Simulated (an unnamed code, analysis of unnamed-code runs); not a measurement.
# The substitutional impurity Ni_Li in LiCl (Fm-3m) at charge +1, part 2 of 2

How does the lattice of LiCl (Fm-3m) respond to Ni_Li at charge +1, and which states lie at the filling edge? The model is a cell of 64 host atoms with 1 Li taken out and 1 Ni put in.

unnamed code; plane-wave PAW DFT, PBE+U (4 eV); relaxation and single points of a defect supercell at fixed charge in a uniform background.

So far: Starting point; Relaxing the atoms, PBE+U (4 eV).

## Step 3: Single point

Level of this step: plane-wave PAW DFT, PBE+U; single point of a charged defect supercell on the structure relaxed with PBE+U (unnamed code).

This run also reports how far each state near the gap is spread.

File qp1_M0.point/input.yaml:

```yaml
crystal:
  checkpoint: "../qp1_M0.relax_smeared.run"
  host: checkpoint
total_charge: 1
basis:
  ecutwfc: 420
  xc_grid: 2
hamiltonian:
  xc: pbe
  hubbard: { sites: [{ species: Ni, l: d, u_eff: 4.0 }] }
kpoints:
  mp_grid: { grid: [1, 1, 1] }
magnetization:
  spin_polarized: true
  initial_magnetization: 0
  spin_locking: { lock_magnetization: hard }
scf:
  occupations: { method: fermi_dirac, width: 0.01 }
  max_iter: 100
output:
  forces: true
  eigenvalues: true
  charged_corrections:
    epsilon: 2.95
    static_epsilon: 15.37
    defect_position: [0.5, 0.5, 0.5]
  eigenstates: { localisation: true }
  populations: true
  band_densities: [{ bands: [v1, v1] }, { bands: [c1, c1] }]
  write_density: true
  write_potential: true
  volumetric_format: npy
  elf: true
checkpoint:
  read: "../qp1_M0.relax_smeared.run"
  write: "../qp1_M0.point.run"
  compress: false
  write_wavefunctions: false
  write_every: 100000
```

Run with:

```sh
dft run input.yaml --threads 4 --pin off --max-ram 7536MiB --backend cpu --events-out ev --progress --plain --runs-dir out
```

Numbers of over 12 decimals in the logs are rounded to 6 here.

The log of the run:

```text
[...]
crystal.checkpoint: the structure is that of <dir>, a `relax` run, at its step 9: its result, under pbe at a charge of 1 e; 64 atoms read, 0 with a starting moment; crystal.structure_sha256 for this input is
[...]
Crystal: 64 atoms, lattice volume = 1091.453 Å³
Basis set: ecut = 420 eV, 21367 PW (Γ), exchange–correlation on 144×144×144 points (8 copies of the dense FFT grid, shifted against one another)
Bands: 231, of which v1, the nominal top of the filled ones, is band 167 counted from 1 (166 counted from 0)
Symmetry: 1 space group operations
[...]
k-points: 1
[...]
Stability of the state it starts from, as read at its close in the collinear treatment: not read negative (Ritz values of 1 − χ₀K, real part plus size of imaginary part, from 0.84 to 1.4, by its mixing steps under no symmetry); [...]
[...]
SCF iter   1: F=—  HF=-46843.872653 eV  |F-HF|=—  |Δ(HF+E_count)|=         —  Δρ=1.45e-6 (↑1.45e-6 ↓1.45e-6)  dr2=2.96e-8  dr2_m=0.00e0  M=0.000 μB ∫|m|=0.000 μB  β_m=0.30  ethr=2.81e-11  ⟨swp⟩=4.0  Hψ=550  notcnv=0
[...]
spin=Collinear: Resta preconditioning applied to the charge; magnetization (m = ρ↑ − ρ↓) channel mixes plain (no charge-response kernel on spin).
SCF iter   2: F=-46843.872653 eV  HF=-46843.872653 eV  |F-HF|=9.24e-9  |Δ(HF+E_count)|=   8.22e-9  Δρ=1.15e-6 (↑1.15e-6 ↓1.15e-6)  dr2=1.64e-8  dr2_m=0.00e0  M=0.000 μB ∫|m|=0.000 μB  ethr=8.86e-12  ⟨swp⟩=6.0  Hψ=1070  notcnv=0
SCF 1 converged in 2 iterations: F = -46843.872653 eV  dr2 = 1.64e-8
[...]
iteration 2: the least curvature of the free energy that was read at this close is -1.055 (-1.055 in the run's own bands): the free energy falls along a way that was tried
Following the negative reading down, search 1: the free energy F (with its fill's electron-count term) along its direction. At the converged state itself: F - F(close) = +0.000e0 eV
  point 1 (+, 4.0e-4 eV away): F - F(close) = -4.511e-4 eV
  point 2 (+, 1.6e-3 eV away): F - F(close) = -1.800e-3 eV
  point 3 (+, 6.4e-3 eV away): F - F(close) = -7.134e-3 eV
  point 4 (+, 2.6e-2 eV away): F - F(close) = -2.750e-2 eV
  point 5 (+, 1.0e-1 eV away): F - F(close) = -9.545e-2 eV
  point 6 (+, 4.1e-1 eV away): F - F(close) = -2.312e-1 eV
  point 7 (+, 1.6e0 eV away): F - F(close) = -1.526e-1 eV
  point 8 (+, 6.6e0 eV away): F - F(close) = +6.567e-1 eV
[...]
iter 1 solved again at ethr=3.63e-4 eV; its pass at ethr=3.10e-3 eV (dr2=1.21e0 eV) is discarded
[...]
SCF iter  13: F=-46844.363349 eV  HF=-46844.363349 eV  |F-HF|=6.88e-9  |Δ(HF+E_count)|=   8.70e-8  Δρ=8.94e-7 (↑8.94e-7 ↓8.49e-7)  dr2=1.34e-8  dr2_m=2.80e-9  M=0.000 μB ∫|m|=0.879 μB  ethr=2.99e-11  ⟨swp⟩=8.0  Hψ=2581  notcnv=0
SCF 2 converged in 13 iterations: F = -46844.363349 eV  dr2 = 1.34e-8
Following a way down from the converged state, stage 2: an SCF sets out from the point that it leads to. Its free energy F lies at F - F(close) = -2.273e-1 eV
SCF iter   1: F=—  HF=-46844.200875 eV  |F-HF|=—  |Δ(HF+E_count)|=         —  Δρ=2.80e-3 (↑2.80e-3 ↓2.80e-3)  dr2=3.76e-2  dr2_m=4.94e-2  M=0.000 μB ∫|m|=0.711 μB  ethr=2.99e-7  ⟨swp⟩=17.0  Hψ=5240  notcnv=0
[...]
SCF iter   8: F=-46844.363349 eV  HF=-46844.363349 eV  |F-HF|=1.81e-9  |Δ(HF+E_count)|=    0.00e0  Δρ=2.65e-7 (↑2.17e-7 ↓2.65e-7)  dr2=2.36e-9  dr2_m=1.14e-10  M=0.000 μB ∫|m|=0.879 μB  ethr=1.00e-12  ⟨swp⟩=4.5  Hψ=2317  notcnv=0
SCF 3 converged in 8 iterations: F = -46844.363349 eV  dr2 = 2.36e-9
SCF converged after 13 iterations
[...]
Magnetization: 0.0000 μB (167.0000 up, 167.0000 down)
Absolute magnetization: 1.0743 μB (∫|ρ↑−ρ↓|, with the PAW one-centre terms)
[...]
Per-site moments (μB) at R_I (Å): [(-5.988288782708281e-9, 1.059923), (-1.1011462645126523e-8, 1.053088), (1.4507664466772469e-6, 1.052356), [... 61 left out ...]
Free energy (F): -46844.363349 eV
[...]
Internal energy: -46844.363349 eV  (E = F + TS)
E sigma→0 (E₀):  -46844.363349 eV
Fermi energy:    3.103835 (↑ 3.103782, ↓ 3.103888) eV
[...]
--- Forces (eV/Å), atoms counted from 1 ---
  atom   1  Li    -0.00000892    -0.00017502     0.00006388
  atom   2  Li    -0.00003622    -0.01272621    -0.01257908
  [... 9 atoms left out ...]
  atom  12  Li     0.03288105    -0.05901969     0.00009935
  [... 6 atoms left out ...]
  atom  19  Li     0.03305195     0.00009445    -0.05888060
  [... 7 atoms left out ...]
  atom  27  Li     0.03325707    -0.00002084     0.05893371
  [... 3 atoms left out ...]
  atom  31  Cl     0.34386148    -0.00002953    -0.00000290
  [... 14 atoms left out ...]
  atom  46  Cl    -0.00007723    -0.59816792     0.00004432
  [... 6 atoms left out ...]
  atom  53  Cl     0.00014212     0.00012581    -0.59704923
  [... 3 atoms left out ...]
  atom  57  Ni    -0.00008396     0.00071554    -0.00020264
  [... 3 atoms left out ...]
  atom  61  Cl    -0.00011746     0.00011331     0.59662906
  atom  62  Cl    -0.00011803     0.59846173     0.00007713
  atom  63  Cl    -0.34417160     0.00007442     0.00019113
  [... 1 atom left out ...]
  max |Σ_I F_I| component: 2.48e-4 eV/Å
--- Charged-cell corrections in eV (Makov–Payne, q = +1.000 e, ε = 2.950 of the electrons, 15.370 with the ions) ---
[...]
E_corr1          = +0.672568  (monopole, q²α_M/2εL)
  F Makov-Payne    = n/a  (the rows are of the electrons' constant alone; dft place-levels tells what screens the charge)
[...]
--- Band table (eV) ---
[...]
Occupation matrices written to <dir>
--- Löwdin populations: 64 sites ---
  site symbol       q [e]    m [muB]
     0     Li      2.3195    -0.0000
     1     Li      2.3197    -0.0000
  [... 9 atoms left out ...]
    11     Li      2.3234     0.0001
  [... 6 atoms left out ...]
    18     Li      2.3234    -0.0001
  [... 7 atoms left out ...]
    26     Li      2.3234    -0.0001
  [... 3 atoms left out ...]
    30     Cl      7.6035    -0.0000
  [... 14 atoms left out ...]
    45     Cl      7.4952    -0.0450
  [... 6 atoms left out ...]
    52     Cl      7.4951     0.0450
  [... 3 atoms left out ...]
    56     Ni     17.0505     0.0000
  [... 3 atoms left out ...]
    60     Cl      7.4952     0.0450
    61     Cl      7.4951    -0.0451
    62     Cl      7.6035    -0.0000
  [... 1 atom left out ...]
  spilling = 0.005377 (of n_electrons = 334.000000)
--- Band densities, each state counted as filled ---
  window                                       electrons  max residual (eV)  cut levels
  bands: [v1, v1]                    1.000000 + 1.000000             3.3e-9           0
  bands: [c1, c1]                    1.000000 + 1.000000             3.4e-4           0
```

Run time: 5 min. Hardware: 4 threads of Arm Neoverse V1, shared host; peak memory 1.8 GiB; 18 min of CPU time.

This single point lies 0.49 eV below the end of its relaxation in the same settings: it fell into another electronic state, for which the structure isn't relaxed.

States next to the filling edge at the first k-point, on the run's own zero (eigenstates.tsv). The participation number counts the atoms that a state is spread over, of 64; bands count from 0.

| spin | band | energy (eV) | occupation | participation | largest share on | share |
| --- | --- | --- | --- | --- | --- | --- |
| down | 161 | 1.619 | 1.00 | 18.4 | Cl15 | 0.08 |
| down | 162 | 1.621 | 1.00 | 18.7 | Cl23 | 0.08 |
| down | 163 | 1.759 | 1.00 | 33.5 | Cl38 | 0.05 |
| down | 164 | 1.776 | 1.00 | 33.5 | Cl5 | 0.04 |
| down | 165 | 1.777 | 1.00 | 33.6 | Cl6 | 0.04 |
| down | 166 | 1.899 | 1.00 | 7.7 | Ni57 | 0.24 |
| down | 167 | 4.308 | 0.00 | 1.9 | Ni57 | 0.71 |
| down | 168 | 7.867 | 0.00 | 41.2 | Ni57 | 0.09 |
| down | 169 | 8.484 | 0.00 | 49.9 | Li41 | 0.05 |
| down | 170 | 8.487 | 0.00 | 50.2 | Li49 | 0.05 |
| down | 171 | 8.492 | 0.00 | 51.2 | Ni57 | 0.05 |
| up | 161 | 1.619 | 1.00 | 18.4 | Cl23 | 0.08 |
| up | 162 | 1.621 | 1.00 | 18.7 | Cl15 | 0.08 |
| up | 163 | 1.759 | 1.00 | 33.5 | Cl37 | 0.05 |
| up | 164 | 1.776 | 1.00 | 33.5 | Cl6 | 0.04 |
| up | 165 | 1.777 | 1.00 | 33.6 | Cl5 | 0.04 |
| up | 166 | 1.899 | 1.00 | 7.7 | Ni57 | 0.24 |
| up | 167 | 4.308 | 0.00 | 1.9 | Ni57 | 0.71 |
| up | 168 | 7.867 | 0.00 | 41.2 | Ni57 | 0.09 |
| up | 169 | 8.484 | 0.00 | 49.9 | Li49 | 0.05 |
| up | 170 | 8.487 | 0.00 | 50.2 | Li41 | 0.05 |
| up | 171 | 8.492 | 0.00 | 51.2 | Ni57 | 0.05 |

Under PBE+U (4 eV) at the zone centre alone, the highest filled state is spin down, spread over 8 of 64 atoms, and the lowest empty one, 2.41 eV above it, is spin up, spread over 2 of 64 atoms.

Löwdin populations of the atoms near the centre, and their excess over far atoms of the same element, which can also hold differences between inequivalent host sites (the log counts sites from 0):

| atom | distance from the centre (Å) | electrons | excess |
| --- | --- | --- | --- |
| Ni57 | 0.01 | 17.050 | - |
| Cl46 | 2.26 | 7.495 | -0.120 |
| Cl53 | 2.26 | 7.495 | -0.121 |
| Cl61 | 2.26 | 7.495 | -0.120 |
| Cl62 | 2.27 | 7.495 | -0.121 |
| Cl31 | 2.79 | 7.603 | -0.012 |
| Cl63 | 2.80 | 7.603 | -0.012 |
| Li12 | 3.69 | 2.323 | 0.003 |

Spin density in the ac plane at fractional y = 0.500, through the centre, with atoms of Li and Cl and Ni within 0.45 Å of it.

Values in units of 1e-1 e/Å³, 13 rows by 16 columns, each cell a mean:
```
 0.0  0.0  0.0  0.0  0.0  0.0  0.0  0.0  0.0  0.0  0.0  0.0  0.0  0.0  0.0  0.0
 0.0  0.0  0.0  0.0  0.0  0.0  0.0  0.0  0.0  0.0  0.0  0.0  0.0  0.0  0.0  0.0
 0.0  0.0  0.0  0.0  0.0  0.0  0.0  0.1  0.2  0.0  0.0  0.0  0.0  0.0  0.0  0.0
 0.0  0.0  0.0  0.0  0.0  0.0  0.0  0.1  0.1  0.0  0.0  0.0  0.0  0.0  0.0  0.0
 0.0  0.0  0.0  0.0  0.0  0.0  0.0  0.1  0.1  0.0  0.0  0.0  0.0  0.0  0.0  0.0
 0.0  0.0  0.0  0.0  0.0  0.0 -0.1  0.7  3.4 -0.2  0.0  0.0  0.0  0.0  0.0  0.0
 0.0  0.0  0.0  0.0  0.0  0.0 -0.1  0.8  5.8 -0.3  0.0  0.0  0.0  0.0  0.0  0.0
 0.0  0.0  0.0  0.0  0.0  0.0  0.0  0.3  1.2 -0.1  0.0  0.0  0.0  0.0  0.0  0.0
 0.0  0.0  0.0  0.0  0.0  0.0  0.0  0.1  0.1  0.0  0.0  0.0  0.0  0.0  0.0  0.0
 0.0  0.0  0.0  0.0  0.0  0.0  0.0  0.1  0.1  0.0  0.0  0.0  0.0  0.0  0.0  0.0
 0.0  0.0  0.0  0.0  0.0  0.0  0.0  0.1  0.1  0.0  0.0  0.0  0.0  0.0  0.0  0.0
 0.0  0.0  0.0  0.0  0.0  0.0  0.0  0.0  0.0  0.0  0.0  0.0  0.0  0.0  0.0  0.0
 0.0  0.0  0.0  0.0  0.0  0.0  0.0  0.0  0.0  0.0  0.0  0.0  0.0  0.0  0.0  0.0
```
Columns run along a (10.3 Å), rows up along c (10.3 Å). Atoms in or near the plane, at fractional coordinates: Li at (0.00, 0.00), Li at (0.24, 0.25), Cl at (0.00, 0.24), Cl at (0.26, 0.00), Li at (0.00, 0.50), Li at (0.24, 0.75), Cl at (0.00, 0.76), Cl at (0.23, 0.50), Li at (0.50, 0.00), Li at (0.76, 0.25), Cl at (0.50, 0.28), Cl at (0.74, 0.00), Ni at (0.50, 0.50), Li at (0.76, 0.75) and more.

Electrostatic potential energy in the ac plane at fractional y = 0.500, through the centre, with atoms of Li and Cl and Ni within 0.45 Å of it. With pseudopotentials it is smooth inside the atoms' cores, unlike the true potential.

Ten even steps from '0' (-50 eV) to '9' (7 eV), each cell a mean:
```
46899720148986457997201489975
88999975689998889999756899998
99999999999999999999999999999
78999999999999999999999999998
13799876799998778999876799962
01699743589973115899743589830
13799744689961003899754589851
67999987899973115899987899987
99999999999998678999999999999
99999988999998778999988899999
67998523699984125899842379987
25897100289960002799510048974
46897300389961003899620158975
88999755899986457999975689998
99999999999998889999999999999
89999999999986447999999999999
35899866799972004899866799974
01699733589961003899742589840
02699754689986347999854689840
46899988899999899999988899985
99999999999999999999999999999
99999998899999999999988999999
67999852369997668998423699987
25899610038985237996100389974
```
Columns run along a (10.3 Å; values clipped at the 3rd and 97th percentile), rows up along c (10.3 Å). Atoms in or near the plane, at fractional coordinates: Li at (0.00, 0.00), Li at (0.24, 0.25), Cl at (0.00, 0.24), Cl at (0.26, 0.00), Li at (0.00, 0.50), Li at (0.24, 0.75), Cl at (0.00, 0.76), Cl at (0.23, 0.50), Li at (0.50, 0.00), Li at (0.76, 0.25), Cl at (0.50, 0.28), Cl at (0.74, 0.00), Ni at (0.50, 0.50), Li at (0.76, 0.75) and more.

Valence density in the ac plane at fractional y = 0.500, through the centre, with atoms of Li and Cl and Ni within 0.45 Å of it. It is the smooth field of the valence electrons, not physical close to the nuclei.

Ten steps, logarithmic in the rise over the least value, from '_' (0 e/Å³) to '@' (41 e/Å³), each cell a mean:
```
++::______::--::----..____::====..__..::--::----..______--
__________..::::::::__________________..::::::::__________
______________....________________________....____________
::....________________________________________________..::
----::______..::________....::::..________..::______..::--
..--::..__..++++--______::------::..____..==**--____..--::
----::..____==++::____..::--..::--::______==++--____..::--
::::..__________________::------::..__________________..::
________________________..::::::..________________________
__________........________........________..::....________
::______..::----::..____..==**++::______::------::..____..
**--__..::--..::--::____::##@@@@++..__..::--..::--..__..++
++::____::--------..____::**%%##==..__..::--::----..____--
________..::::::::..______::----..______..::::::..________
____________....__________........__________....__________
....____________________..::----::..____________________..
--::..______::::..____..::--::::--..______..::..____..::--
::--::..__..++**--____..::--::::--..____..++**==____..----
::--::..____--==::______..::----::..______--==::____..----
--::..____________________......____________________..::--
....____________________________________________________..
____________........____________________........__________
::________..------::..______::..______..------::..______..
**--____..::--..::--..____--**++..__..::--..::--..____..++
```
Columns run along a (10.3 Å), rows up along c (10.3 Å). Atoms in or near the plane, at fractional coordinates: Li at (0.00, 0.00), Li at (0.24, 0.25), Cl at (0.00, 0.24), Cl at (0.26, 0.00), Li at (0.00, 0.50), Li at (0.24, 0.75), Cl at (0.00, 0.76), Cl at (0.23, 0.50), Li at (0.50, 0.00), Li at (0.76, 0.25), Cl at (0.50, 0.28), Cl at (0.74, 0.00), Ni at (0.50, 0.50), Li at (0.76, 0.75) and more.

From the caveats of place-levels on the PBE+U (4 eV) run of this state at the zone centre alone, each cut to its opening words:

- charge +1: its only k-point is the zone centre, where a defect's energies can be off by tenths of an eV or more
- charge +1: its solution was reached by way of a converged one of higher free energy, in the state of a single point ahead of it or from where its search with frozen cores [...]

## Step 4: Results

```yaml
charge: +1
total_moment: 0.00 μB
energy_over_the_lowest_state_of_this_charge_uncorrected: 0.88 eV
energy_gained_in_the_first_finished_relaxation_of_this_state_as_set_up: 1.13 eV, from the randomly displaced start
largest_displacement_from_the_ideal_sites: 0.31 Å
neighbours_of_ni57: Cl 2.26, Cl 2.26, Cl 2.26, Cl 2.26, Cl 2.80, Cl 2.80 Å
move_of_ni57_off_its_site: 0.00 Å
highest_filled_state_at_the_first_k_point: spin down, spread over 8 of 64 atoms
lowest_empty_state_at_the_first_k_point: 2.41 eV above it, spin up, spread over 2 of 64 atoms
```

In words: At charge +1 the cell relaxes by 1.13 eV from its start (a figure that depends in part on that start) in its first finished relaxation; after the last one (PBE+U (4 eV)) atoms stand up to 0.31 Å from the ideal sites; at the first k-point the highest filled state is spread over 8 of 64 atoms and the lowest empty one lies 2.41 eV above it. place-levels (PBE+U) holds charge +1 at 2 μB (lowest) and 0 μB (0.89 eV over the lowest). Another run of this charge, with another spin or start, lies 0.88 eV lower under PBE+U (4 eV) at the zone centre alone, so this is not the ground state. The energy fell by 1.126 eV from the randomly displaced start; against the sites as typed, Cl62 ends farthest off, by 0.31 Å, once the mean shift is taken out. This single point lies 0.49 eV below the end of its relaxation in the same settings: it fell into another electronic state, for which the structure isn't relaxed. What this leaves open: sampling at the zone centre alone can move energies of charged and open-shell states by tenths of an eV or more in cells of this size; the impurity's levels and spin depend on the U chosen (Ni d 4.0 eV); force components of up to 0.60 eV/Å remain in a run at the final settings.

[Logs are printed without paths, hosts, clocks, repeated set-up lines and the standing remarks that a program may print on its own settings, such as how far it seeks lower states.]

[Hosts, paths, dates, database ids (printed as entryN), source tags and the programs' standing remarks are cut or masked in the printed files.]

[A defect's name tells the site on which it was built; relaxed atoms can leave that site.]

[For some hosts the program warned that the k-mesh of the response run may be too coarse for force constants and the static dielectric constant; such warnings are not shown here.]
